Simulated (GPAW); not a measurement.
# Core-hole calculation of the Si K edge in SiS2 (I-42d), part 2 of 2

What does one-electron theory with a core hole give for the Si K edge of SiS2 (I-42d)?

GPAW 26.7.0; X-ray absorption from dipole matrix elements to empty bands, plane-wave PAW LDA.

So far. Step 2 (The field without a hole): The mesh shows a gap of 2.85 eV, so the hole is first treated in a charged cell, without the excited electron.

**4. Spectrum with FCH, Si atom 5**

The holes are 5.4 Å apart. In GPAW the data set carries the hole's charge, so charge=0 means a charged cell and charge=-1 a neutral one. The excited electron is left out and a uniform background balances the charge. After the field has converged, empty bands are computed with the density fixed and the dipole matrix elements are summed.

The absorber has 4 S at 2.13 Å (distorted tetrahedral, site symmetry -4).

xas.py

```python
import numpy as np
from ase import Atoms
from ase.parallel import parprint, paropen
from gpaw import GPAW, PW, FermiDirac, Mixer, MixerDif, setup_paths
from gpaw.test import gen
setup_paths.insert(0, '.')
gen('Si', name='fch1s', xcname='LDA', corehole=(1, 0, 1), write_xml=True)
from gpaw.mpi import world
world.barrier()

atoms = Atoms('S4Si2',
    cell=[[0, -5.42, 0],
     [-5.42, 0, 0],
     [2.71, -2.71, -4.359]],
    scaled_positions=[[0.6478, 0.375, 0.25],
     [0.375, 0.1022, 0.75],
     [0.1022, 0.875, 0.25],
     [0.875, 0.6478, 0.75],
     [0.75, 0.75, 0.5],
     [0, 0, 0]],
    pbc=True)
atoms.calc = calc = GPAW(legacy_gpaw=True, mode=PW(430, force_complex_dtype=True), xc='LDA', setups={4: 'fch1s'},
    kpts={'size': (4, 4, 4), 'gamma': True}, occupations=FermiDirac(0.02),
    charge=0, mixer=Mixer(0.1, 5, 50), maxiter=150,
    convergence={'density': 0.0001, 'eigenstates': 1e-6}, txt='scf.txt')
energy = atoms.get_potential_energy() + calc.get_reference_energy()
ef = calc.get_fermi_level()
out = dict(energy=energy, fermi=ef, forces=atoms.get_forces().tolist())
parprint(f'all-electron energy {energy:.4f} eV, Fermi level {ef:.4f} eV')
ev = np.array([[calc.get_eigenvalues(k, s) for k in range(len(calc.get_ibz_k_points()))] for s in range(calc.get_number_of_spins())])
out['homo'], out['lumo'], out['counts'] = ev[ev < ef].max(), ev[ev > ef].min(), sorted(set((ev < ef).sum((0, 2)).tolist()))
out['filled'] = (ev[:, 0] < ef).sum(1).tolist()

from ase.units import Ha
from gpaw.xas import dipole_matrix_elements
nb = int(calc.get_number_of_electrons() / 2) + 79
top, nb = nb, nb + 8 + nb // 12
nscf = calc.fixed_density(kpts={'size': (5, 5, 5), 'gamma': True}, nbands=nb,
    convergence={'bands': top, 'eigenstates': 1e-5}, maxiter=60, txt='nscf.txt')
cell = atoms.cell.array
ops = [cell.T @ U.T @ np.linalg.inv(cell.T) for U in nscf.wfs.kd.symmetry.op_scc]
filled = [16]  # bands filled in the ground state, by spin
E = np.arange(-6, 34, 0.1)
fwhm = np.interp(E, [4, 25], [0.9, 3.5])
Y, X, zero, highest = 0, 0, 1e9, 1e9
for spin in range(nscf.get_number_of_spins()):
    wfs = nscf.wfs
    A = dipole_matrix_elements(wfs.setups[4])
    eps = np.zeros((wfs.kd.nibzkpts, nb))
    d = np.zeros((3, A.shape[1], wfs.kd.nibzkpts, nb), complex)
    for kpt in wfs.kpt_u:
        if kpt.s == spin and 4 in kpt.P_ani:
            eps[kpt.k] = kpt.eps_n * Ha
            d[:, :, kpt.k] = (kpt.weight * wfs.nspins / 2) ** 0.5 * np.inner(A, kpt.P_ani[4])
    world.sum(eps)
    world.sum(d)
    T = np.einsum('amkn,bmkn->abkn', d, d.conj()).real
    T = sum(np.einsum('ai,ijkn,bj->abkn', R, T, R) for R in ops) / len(ops)
    empty = np.ones_like(eps, bool) & (np.arange(nb) >= filled[spin])
    zero, highest = min(zero, eps[empty].min()), min(highest, eps[:, top - 1].min())
    lines = [(eps, T, empty)] if spin == 0 else lines + [(eps, T, empty)]
for eps, T, empty in lines:
    f = np.einsum('aakn->akn', T).reshape(3, -1)
    x = eps.ravel() - zero
    w = np.interp(x, E, fwhm) / 2.35482
    g = np.exp(-0.5 * ((E[:, None] - x) / w) ** 2) / (w * (2 * np.pi) ** 0.5)
    Y = Y + (f * empty.ravel()) @ g.T
    X = X + (f * ~empty.ravel()) @ g.T
out.update(E=E.round(2).tolist(), xas=Y.tolist(), xes=X.tolist(), zero=zero, valid=highest - zero, nk=len(eps), nb=nb)
for i in range(0, len(E), 10):
    parprint(f'{E[i]:7.2f}', *(f'{v:10.3e}' for v in Y[:, i]))
import json
with paropen('out.json', 'w') as f:
    json.dump(out, f)
```

Started as:

```console
> OMP_NUM_THREADS=1 mpirun -n 2 gpaw python xas.py
```

Numbers of over 12 decimals in the logs are rounded to 6 here.

The log of the run:

```text
Input parameters:
  convergence: {density: 0.0001,
                eigenstates: 1e-06}
  kpts: {gamma: True,
         size: (4, 4, 4)}
  maxiter: 150
  mixer: {backend: pulay,
          beta: 0.1,
          method: separate,
          nmaxold: 5,
          weight: 50}
  mode: {ecut: 430.0,
         force_complex_dtype: True,
         name: pw}
  occupations: {fixmagmom: False,
                name: fermi-dirac,
                width: 0.02}
  setups: {4: fch1s}

Initialize ...

[... PAW data sets ...]

Reference energy: -57162.170663  # eV

Spin-paired calculation

[... convergence settings ...]
Symmetries present (total): 4
  [... symmetry matrices ...]

64 k-points: 4 x 4 x 4 Monkhorst-Pack grid + [1/8,1/8,1/8]
14 k-points in the irreducible part of the Brillouin zone
       k-points in crystal coordinates                weights
   0:     0.00000000    0.00000000    0.00000000          1/64
   1:     0.00000000    0.00000000    0.25000000          2/64
   2:     0.00000000    0.00000000    0.50000000          1/64
   3:     0.25000000    0.00000000    0.25000000          8/64
   4:     0.25000000    0.00000000    0.50000000          8/64
   5:     0.25000000    0.25000000    0.00000000          4/64
   6:     0.25000000    0.25000000    0.25000000          8/64
   7:     0.25000000    0.25000000    0.50000000          4/64
   8:     0.50000000    0.00000000    0.25000000          4/64
   9:     0.50000000    0.00000000    0.50000000          4/64
          ...
  13:     0.50000000    0.50000000    0.50000000          2/64

Wave functions: Plane wave expansion
  Cutoff energy: 430.000 eV
  Number of coefficients (min, max): 2575, 2615
  Pulay-stress correction: 0.000000 eV/Ang^3 (de/decut=0.000000)
  Using FFTW library
  Wavefunction extrapolation:
    Improved wavefunction reuse through dual PAW basis

Occupation numbers: Fermi-Dirac:
  width: 0.0200  # eV

Eigensolver
   Davidson(niter=2)

Densities:
  Coarse grid: 28*28*28 grid
  Fine grid: 56*56*56 grid
  Total Charge: 1.000000

Density mixing:
  Method: separate
  Backend: pulay
  Linear mixing parameter: 0.1
  old densities: 5
  Width of damping distribution: 1.1
  Damping of long wavelength oscillations: 50

[... Hamiltonian set-up ...]
Number of atoms: 6
Number of atomic orbitals: 24
Number of bands in calculation: 24
Number of valence electrons: 32
Bands to converge: occupied

... initialized

Initializing position-dependent things.

Density initialized from atomic densities
Creating initial wave functions:
  24 bands from LCAO basis set

                     Si

           S

               S

           Si         S

             S

Atomic positions and initial magnetic moments

Positions:
   0 S     -1.355000   -4.188576   -1.089750    ( 0.0000,  0.0000,  0.0000)
   1 S      1.478576   -4.065000   -3.269250    ( 0.0000,  0.0000,  0.0000)
   2 S     -4.065000   -1.231424   -1.089750    ( 0.0000,  0.0000,  0.0000)
   3 S     -1.478576   -6.775000   -3.269250    ( 0.0000,  0.0000,  0.0000)
   4 Si    -2.710000   -5.420000   -2.179500    ( 0.0000,  0.0000,  0.0000)
   5 Si     0.000000    0.000000    0.000000    ( 0.0000,  0.0000,  0.0000)

Unit cell:
           periodic     x           y           z      points  spacing
  1. axis:    yes    0.000000   -5.420000    0.000000    28     0.1644
  2. axis:    yes   -5.420000    0.000000    0.000000    28     0.1644
  3. axis:    yes    2.710000   -2.710000   -4.359000    28     0.1557

  Lengths:   5.420000   5.420000   5.804230
  Angles:  117.833314  62.166686  90.000000

Effective grid spacing dv^(1/3) = 0.1800

iter:   1   -48.309074
iter:   2   -47.899638   -1.23  -0.94
iter:   3   -47.309764   -1.55  -1.00
iter:   4   -47.269289   -2.88  -1.22
iter:   5   -47.255661   -2.11  -1.31
iter:   6   -47.255886c  -2.94  -1.90
iter:   7   -47.234744   -2.74  -1.89
iter:   8   -47.233685   -4.64  -2.57
iter:   9   -47.233524c  -4.69  -2.80
iter:  10   -47.233497c  -5.45  -2.97
iter:  11   -47.233485c  -5.89  -3.45
iter:  12   -47.233483c  -7.17c -3.72
iter:  13   -47.233482c  -6.66c -3.82
iter:  14   -47.233481c  -7.57c -4.00c

Converged after 14 iterations.

Dipole moment: (-0.017159, -0.017159, 0.000000) |e|*Ang

Energy contributions relative to reference atoms: (reference = -57162.170663)

Kinetic:         +7.459312
Potential:      -23.490006
External:        +0.000000
XC:             -31.185256
Entropy (-ST):   -0.000000
Local:           -0.017531
SIC:             +0.000000
--------------------------
Free energy:    -47.233481
Extrapolated:   -47.233481

Showing only first 2 kpts
 Kpt  Band  Eigenvalues  Occupancy
  0    14      2.59111    2.00000
  0    15      2.93167    2.00000
  0    16      5.51738    0.00000
  0    17      6.13566    0.00000

  1    14      2.55490    2.00000
  1    15      2.55490    2.00000
  1    16      5.65526    0.00000
[...]
Fermi level: 3.73920

Gap: 2.112 eV
Transition (v -> c):
  (s=0, k=4, n=15, [0.25, 0.00, 0.50]) -> (s=0, k=2, n=16, [0.00, 0.00, 0.50])
Direct/indirect transitions are different
Direct gap: 2.199 eV
Transition at: (s=0, k=2, n=15, [0.00, 0.00, 0.50])

Forces in eV/Ang:
  0 S    -0.75061    0.00223   -0.47485
  1 S    -0.00223   -0.75061    0.47485
  2 S     0.75061   -0.00223   -0.47485
  3 S     0.00223    0.75061    0.47485
  4 Si    0.00000    0.00000    0.00000
  5 Si    0.00000    0.00000    0.00000
Scalar-relativistic atomic LDA calculation for Si (Silicon, Z=14)
Core hole in 1s state (1s occupation: 1.0)
450 radial gridpoints.
|------------------------------------------------|
|------------------------------------------------|
[... the atom generator's iteration count ...]

Energy contributions:
-------------------------
Kinetic:     +220.780583
XC:           -16.024777
Potential:   -425.439960
-------------------------
Total:       -220.684154

state      eigenvalue         ekin         rmax
-----------------------------------------------
1s^1.0 :   -70.908741    95.421565        0.072
2s^2.0 :    -6.456485    14.802915        0.434
2p^6.0 :    -4.992185    14.606350        0.356
3s^2.0 :    -0.832237     2.282916        1.576
3p^2.0 :    -0.531202     1.774628        1.742
-----------------------------------------------
(units: Bohr and Hartree)

Generating PAW setup
Kinetic energy of the core from tauc = 213.098295270902
Cutoffs:
rc(s)=2.000
rc(p)=2.000
rc(d)=2.000
rc(vbar)=1.800
rc(comp)=2.000
rc(nct)=2.000

Kinetic energy of the core states: 212.665494
Charge: 1.0
Core electrons: 9.0
Valence electrons: 4.0
Pseudo-core charge: 0.076274
Shape function alpha=2.500
Pseudo-electron charge 4.459138
state    eigenvalue         norm
--------------------------------
3s(2) :    -0.832237     1.189334
*s    :     0.167763
3p(2) :    -0.531202     1.002098
*p    :     0.468798
*d    :     0.000000
--------------------------------

Diagonalizing with gridspacing h=0.050

state   all-electron     PAW
-------------------------------
3s:      -0.832237    -0.832487
3p:      -0.531202    -0.531501
*d:                   -0.147046
*f:                   -0.019078
-------------------------------
<dir> UserWarning: Initial realspace grid (27,27,28) inconsistent with symmetries.
  warnings.warn(
<dir> UserWarning: Using symmetrized grid: (28,28,28).

  warnings.warn('Using symmetrized grid: ({},{},{}).\n'.format(*N_c))
<dir> UserWarning: Initial realspace grid (27,27,28) inconsistent with symmetries.
  warnings.warn(
<dir> UserWarning: Using symmetrized grid: (28,28,28).

  warnings.warn('Using symmetrized grid: ({},{},{}).\n'.format(*N_c))
all-electron energy -57209.4041 eV, Fermi level 3.7392 eV
[...]
31.00  3.348e-06  3.348e-06  4.450e-06
  32.00  3.354e-06  3.354e-06  4.555e-06
  33.00  3.221e-06  3.221e-06  4.457e-06
```

Elapsed: 64 s, on 2 MPI ranks of Arm Neoverse V2, shared host; peak memory 0.29 GiB.

The Si K spectrum, Si atom 5, full core hole (charged cell) (energy from the lowest empty level; intensity scaled to a mean of 1 over the first 20 eV; polarised curves are means over the symmetry-equivalent atoms):

```
E (eV)  isotropic  ε ⊥ c  ε ∥ c
 -2.00       0.00   0.00   0.00
 -1.25       0.00   0.00   0.00
 -0.50       0.02   0.02   0.02
  0.25       0.43   0.32   0.66
  1.00       2.24   2.06   2.58
  1.75       4.06   3.83   4.51
  2.50       1.84   1.83   1.87
  3.25       1.28   1.15   1.55
  4.00       1.09   1.12   1.01
  4.75       1.02   1.37   0.34
  5.50       0.59   0.73   0.31
  6.25       0.51   0.61   0.32
  7.00       0.59   0.69   0.39
  7.75       0.71   0.80   0.52
  8.50       0.78   0.83   0.67
  9.25       0.81   0.79   0.84
 10.00       0.82   0.81   0.83
 10.75       0.82   0.81   0.84
 11.50       0.82   0.77   0.93
 12.25       0.82   0.73   1.02
 13.00       0.81   0.71   1.03
 13.75       0.77   0.71   0.91
 14.50       0.74   0.74   0.74
 15.25       0.73   0.78   0.62
 16.00       0.74   0.82   0.59
 16.75       0.75   0.81   0.62
 17.50       0.73   0.76   0.68
 18.25       0.72   0.72   0.74
 19.00       0.74   0.71   0.79
 19.75       0.76   0.74   0.80
 20.50       0.76   0.76   0.78
 21.25       0.75   0.76   0.73
 22.00       0.73   0.76   0.68
 22.75       0.70   0.74   0.61
 23.50       0.66   0.72   0.55
 24.25       0.64   0.70   0.52
 25.00       0.63   0.69   0.51
 25.75       0.62   0.67   0.51
 26.50       0.60   0.64   0.52
 27.25       0.58   0.60   0.54
 28.00       0.56   0.56   0.55
 28.75       0.54   0.53   0.58
 29.50       0.54   0.51   0.61
 30.25       0.56   0.51   0.65
```

Main maxima below 24 eV (height): 1.7 eV (4.09) and 12.4 eV (0.82). A K edge sees empty p states on the absorber.

The hole costs E(hole) − E(ground) = 1840.69 eV, and the lowest empty level of the hole cell on the spectrum's mesh lies at 5.19 eV, which puts the zero at 1845.88 eV. One term is added: -14.86 eV, since the hole is spin-paired here and a spin-polarised one costs that much less in the free atom (computed apart). The photon energy is then 1831.02 eV. The tabulated edge of the element is 1839 eV. The functional and the charged cell's background leave an error in such absolute values: in the free atom LDA prices this hole 7.8 eV below PBE (computed apart), and PBE is itself good to a few eV.

**5. Spectrum with HCH, Si atom 5**

The holes are 5.4 Å apart. The data set carries half a charge, which charge=0 leaves uncompensated but for the background. Half a hole is Slater's transition state, a compromise that weakens the attraction. After the field has converged, empty bands are computed with the density fixed and the dipole matrix elements are summed.

Changed against the first core-hole run: core hole from full to half.

Edit xas.py of step 4 so:

```diff
@@ -6,3 +6,3 @@
 setup_paths.insert(0, '.')
-gen('Si', name='fch1s', xcname='LDA', corehole=(1, 0, 1), write_xml=True)
+gen('Si', name='hch1s', xcname='LDA', corehole=(1, 0, 0.5), write_xml=True)
 from gpaw.mpi import world
@@ -21,3 +21,3 @@
     pbc=True)
-atoms.calc = calc = GPAW(legacy_gpaw=True, mode=PW(430, force_complex_dtype=True), xc='LDA', setups={4: 'fch1s'},
+atoms.calc = calc = GPAW(legacy_gpaw=True, mode=PW(430, force_complex_dtype=True), xc='LDA', setups={4: 'hch1s'},
     kpts={'size': (4, 4, 4), 'gamma': True}, occupations=FermiDirac(0.02),
```

The log of the run:

```text
Input parameters:
  convergence: {density: 0.0001,
                eigenstates: 1e-06}
  kpts: {gamma: True,
         size: (4, 4, 4)}
  maxiter: 150
  mixer: {backend: pulay,
          beta: 0.1,
          method: separate,
          nmaxold: 5,
          weight: 50}
  mode: {ecut: 430.0,
         force_complex_dtype: True,
         name: pw}
  occupations: {fixmagmom: False,
                name: fermi-dirac,
[...]
warnings.warn('Using symmetrized grid: ({},{},{}).\n'.format(*N_c))
<dir> UserWarning: Initial realspace grid (27,27,28) inconsistent with symmetries.
  warnings.warn(
<dir> UserWarning: Using symmetrized grid: (28,28,28).

  warnings.warn('Using symmetrized grid: ({},{},{}).\n'.format(*N_c))
all-electron energy -58147.5372 eV, Fermi level 4.0715 eV
[...]
32.00  3.738e-06  3.738e-06  4.971e-06
  33.00  3.507e-06  3.507e-06  4.837e-06
[key lines of the parts left out:]
Converged after 14 iterations.
Dipole moment: (0.010553, 0.010553, 0.000000) |e|*Ang
Free energy:    -39.635349
Fermi level: 4.07146
```

The job ended after 64 s (2 MPI ranks; peak memory 0.29 GiB; 2.1 min of CPU time).

```
E (eV)  first run  this run
  -2.0       0.00      0.00
  -1.0       0.00      0.00
   0.0       0.19      0.24
   1.0       2.24      1.82
   2.0       3.61      2.61
   3.0       1.28      1.71
   4.0       1.09      1.23
   5.0       0.89      0.83
   6.0       0.50      0.60
   7.0       0.59      0.69
   8.0       0.74      0.80
   9.0       0.80      0.84
  10.0       0.82      0.86
  11.0       0.82      0.87
  12.0       0.82      0.88
  13.0       0.81      0.86
  14.0       0.76      0.80
  15.0       0.73      0.78
  16.0       0.74      0.81
  17.0       0.75      0.80
  18.0       0.72      0.78
  19.0       0.74      0.80
  20.0       0.76      0.82
  21.0       0.76      0.81
  22.0       0.73      0.79
  23.0       0.69      0.74
  24.0       0.65      0.70
  25.0       0.63      0.69
  26.0       0.62      0.68
  27.0       0.59      0.65
  28.0       0.56      0.62
  29.0       0.54      0.61
  30.0       0.55      0.62
```

Against the first run the r.m.s. difference is 23 %. The highest intensity below 16 eV goes from 1.7 eV (4.09) to 1.8 eV (2.74).

**6. Outcome**

| Property | Result |
| --- | --- |
| absorber and edge | Si K, atom 5 of the ground-state input (counted from 1) |
| surroundings | 4 S at 2.13 Å (distorted tetrahedral, site symmetry -4) |
| highest intensity below 16 eV | 1.7 eV above the zero, height 4.09 |
| photon energy of the zero, with the added terms | 1831.0 eV (raw 1845.9 eV; LDA puts this hole about 8 eV below PBE, itself good to a few eV) |

What this shows: The Si K edge of atom 5, with 4 S at 2.13 Å (distorted tetrahedral, site symmetry -4), has its highest intensity of the first 16 eV at 1.7 eV above the zero, near 1833 eV in photon energy (LDA puts this hole about 8 eV below PBE, itself good to a few eV), 4.1 times the mean level of the first 20 eV (Gaussian full width 0.9 eV up to 4 eV, rising linearly to 3.5 eV at 25 eV). Changing the core hole from full to half alters the shape by 23 % r.m.s., a modest effect on the whole. At the Si K edge of atom 5 polarisation matters most near 4.6 eV, where the curves differ by 1.0 on this scale. The holes are only 5.4 Å apart, so the shape is probably not converged with cell size; no larger cell was run here. The mesh is coarse (0.29 Å⁻¹ between points), so small maxima may be mesh ripples. The structure is a published determination, not relaxed.

[Banner, clock and machine lines of the logs are left out without a mark of their own.]

[Logs are printed without paths, hosts, clocks, repeated set-up lines and the standing remarks that a program may print on its own settings, such as how far it seeks lower states.]

[Hosts, paths, dates, database ids (printed as entryN), source tags and the programs' standing remarks are cut or masked in the printed files.]

[Lists of maxima count a maximum above −3 eV only where it reaches 4 % of the highest in the window and stands out from its surroundings by 2 % of it (1.5 % where it reaches 55 %); shoulders and weaker maxima are passed over, and of the rest the first, up to two pre-edge ones and the few strongest are named.]
